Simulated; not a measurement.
# Charge state +3 of Ta_i (4-fold void) in LiTaO3 (R3c), part 2 of 2

Wanted: the geometry of Ta_i (4-fold void) at charge +3 in LiTaO3 (R3c), and the states that it brings. We take a cell of 80 host atoms with 1 Ta put in.

Plane-wave PAW DFT, PBEsol; relaxation and single points of a defect supercell at fixed charge in a uniform background.

So far: The starting structure; Geometry, PBEsol.

**3. Single point**

Level of this step: plane-wave PAW DFT, PBEsol; single point of a charged defect supercell on the structure relaxed with PBEsol.

Defect states can disperse in a cell of this size, so the energy is taken again at a 2×2×2 shifted mesh, on the relaxed structure. This run also reports how far each state near the gap is spread.

The sampling is now a 2×2×2 shifted mesh.

qp3.point/input.yaml

```yaml
crystal:
  checkpoint: "../qp3.relax.run"
  host: checkpoint
total_charge: 3
basis:
  ecutwfc: 420
  xc_grid: 2
hamiltonian:
  xc: pbesol
kpoints:
  mp_grid: { grid: [2, 2, 2], shift: [0.5, 0.5, 0.5] }
scf:
  occupations: { method: fermi_dirac, width: 0.01 }
  max_iter: 100
output:
  forces: true
  eigenvalues: true
  charged_corrections:
    epsilon: [5.06, 5.06, 5.17]
    static_epsilon: [42.66, 42.66, 37.55]
    defect_position: [0.37181, 0.285581, 0.319469]
  eigenstates: { localisation: true }
  populations: true
checkpoint:
  read: "../qp3.relax.run"
  write: "../qp3.point.run"
  compress: false
  write_wavefunctions: false
  write_every: 100000
```

Command:

```
$ dft run input.yaml --threads 4 --pin off --max-ram 14131MiB --backend cpu --events-out ev --progress --plain --runs-dir out
```

Numbers of over 12 decimals in the logs are rounded to 6 here.

What it wrote:

```text
[...]
crystal.checkpoint: the structure is that of <dir>, a `relax` run, at its step 10: its result, under pbesol at a charge of 3 e; 81 atoms read, 0 with a starting moment; crystal.structure_sha256 for this input is
[...]
Crystal: 81 atoms, lattice volume = 840.170 Å³
Basis set: ecut = 420 eV, 16399 PW (Γ), exchange–correlation on 150×150×150 points (8 copies of the dense FFT grid, shifted against one another)
Bands: 358, of which v1, the nominal top of the filled ones, is band 277 counted from 1 (276 counted from 0)
Symmetry: 1 space group operations
[...]
k-points: 4 of 8 (time reversal used)
[...]
SCF iter   7: F=-197008.757221 eV  HF=-197008.757221 eV  |F-HF|=8.35e-9  |Δ(HF+E_count)|=   6.45e-8  Δρ=1.78e-6  dr2=2.93e-8  ethr=1.81e-11  ⟨swp⟩=5.0  Hψ=5341  notcnv=0
SCF 1 converged in 7 iterations: F = -197008.757221 eV  dr2 = 2.93e-8
[...]
SCF converged after 7 iterations
Free energy (F): -197008.757221 eV
[...]
Internal energy: -197008.757221 eV  (E = F + TS)
E sigma→0 (E₀):  -197008.757221 eV
Fermi energy:    11.455098 eV
[...]
--- Forces (eV/Å), atoms counted from 1 ---
  atom   1  Li     0.00004385    -0.00080127     0.01413037
  atom   2  Li    -0.00120921     0.00170713    -0.01494798
  [... 1 atom left out ...]
  atom   4  Ta    -0.00333836    -0.00588406     0.10450807
  atom   5  O      0.00364256     0.06458686     0.01890847
  [... 3 atoms left out ...]
  atom   9  O     -0.05313857    -0.02864147     0.02161618
  atom  10  O      0.05147622    -0.03455119     0.02228290
  [... 5 atoms left out ...]
  atom  16  O     -0.04740035    -0.02369874     0.02132343
  [... 10 atoms left out ...]
  atom  27  O      0.00382525     0.05530659     0.02335424
  [... 13 atoms left out ...]
  atom  41  Li    -0.00644471    -0.00419450     0.00831092
  [... 6 atoms left out ...]
  atom  48  O      0.04688976    -0.03085349     0.01980206
  [... 32 atoms left out ...]
  atom  81  Ta    -0.00303232    -0.00110568    -0.12644789
  max |Σ_I F_I| component: 8.29e-5 eV/Å
[...]
F Makov-Payne    = n/a  (the rows are of the electrons' constant alone; dft place-levels tells what screens the charge)
[...]
--- Band table (eV) ---
[...]
[... further k-points left out ...]
--- Löwdin populations: 81 sites ---
  site symbol       q [e]
     0     Li      2.2697
     1     Li      2.2889
  [... 1 atom left out ...]
     3     Ta     11.5387
     4      O      6.7081
  [... 3 atoms left out ...]
     8      O      6.7083
     9      O      6.7081
  [... 5 atoms left out ...]
    15      O      6.7213
  [... 10 atoms left out ...]
    26      O      6.7212
  [... 13 atoms left out ...]
    40     Li      2.2764
  [... 6 atoms left out ...]
    47      O      6.7214
  [... 32 atoms left out ...]
    80     Ta     11.7090
  spilling = 0.005098 (of n_electrons = 554.000000)
```

The job ended after 84 s (4 threads of Arm Neoverse V2, shared host; peak memory 5.3 GiB).

The column dr2 measures how far the density is from self-consistency, as an energy; F and HF (Harris–Foulkes) agree once it is small.

Under PBEsol at a 2×2×2 shifted mesh the largest force component on this structure is 0.13 eV/Å, so it isn't at rest in these settings.

From eigenstates.tsv, first k-point; energies on the run's zero. The participation number counts the atoms that a state is spread over, of 81; bands count from 0.

```csv
spin,band,energy (eV),occupation,participation,largest share on,share
both,271,7.927,2.00,33.8,O18,0.05
both,272,7.940,2.00,34.6,O19,0.06
both,273,7.980,2.00,25.7,O50,0.08
both,274,8.032,2.00,38.0,O15,0.05
both,275,8.034,2.00,36.4,O18,0.04
both,276,10.874,2.00,8.1,Ta81,0.26
both,277,12.020,0.00,28.7,Ta81,0.08
both,278,12.078,0.00,25.2,Ta4,0.11
both,279,12.121,0.00,30.3,Ta34,0.06
both,280,12.175,0.00,30.8,Ta3,0.06
both,281,12.242,0.00,25.3,Ta81,0.14
```

Under PBEsol at the first k-point of a 2×2×2 shifted mesh, the highest filled state is spread over 8 of 81 atoms, and the lowest empty one, 1.15 eV above it, is spread over 29 of 81 atoms.

Valence electrons by atom (Löwdin), nearest atoms first, with the excess over far atoms of the same element, which can also hold differences between inequivalent host sites (the log counts sites from 0):

```csv
atom,distance from the centre (Å),electrons,excess
Ta81,0.44,11.709,0.418
O48,1.73,6.721,0.016
O10,1.86,6.708,0.003
O5,1.87,6.708,0.003
O27,2.27,6.721,0.016
O16,2.33,6.721,0.016
O9,2.39,6.708,0.003
Li2,2.48,2.289,0.017
```

**4. Outcome**

```
charge                                                                 : +3
total moment                                                           : none, the run has no spin polarisation
energy gained in the first finished relaxation of this state as set up : 13.55 eV, from the start as set up
largest displacement from the places given at the start                : 0.63 Å
neighbours of Ta81                                                     : O 2.03, O 2.03, O 2.03, O 2.06, O 2.06, O 2.06 Å
highest filled state at the first k-point                              : spread over 8 of 81 atoms
lowest empty state at the first k-point                                : 1.15 eV above it, spread over 29 of 81 atoms
```

What this shows: At charge +3 the cell relaxes by 13.55 eV from its start (a figure that depends in part on that start) in its first finished relaxation; after the last one (PBEsol) atoms stand up to 0.63 Å from the places given at the start; at the first k-point the highest filled state is spread over 8 of 81 atoms and the lowest empty one lies 1.15 eV above it. The energy fell by 13.553 eV from the randomly displaced start; against the sites as typed, Li2 ends farthest off, by 0.63 Å, once the mean shift is taken out. Keep in mind: PBEsol makes the gap too small and tends to spread out bound carriers; spin–orbit coupling, which can matter with heavy atoms, is left out; force components of up to 0.13 eV/Å remain in a run at the final settings.

[Logs are printed without paths, hosts, clocks, repeated set-up lines and the standing remarks that a program may print on its own settings, such as how far it seeks lower states.]

[Hosts, paths, dates, database ids (printed as entryN), source tags and the programs' standing remarks are cut or masked in the printed files.]

[A defect's name tells the site on which it was built; relaxed atoms can leave that site.]

[For some hosts the program warned that the k-mesh of the response run may be too coarse for force constants and the static dielectric constant; such warnings are not shown here.]
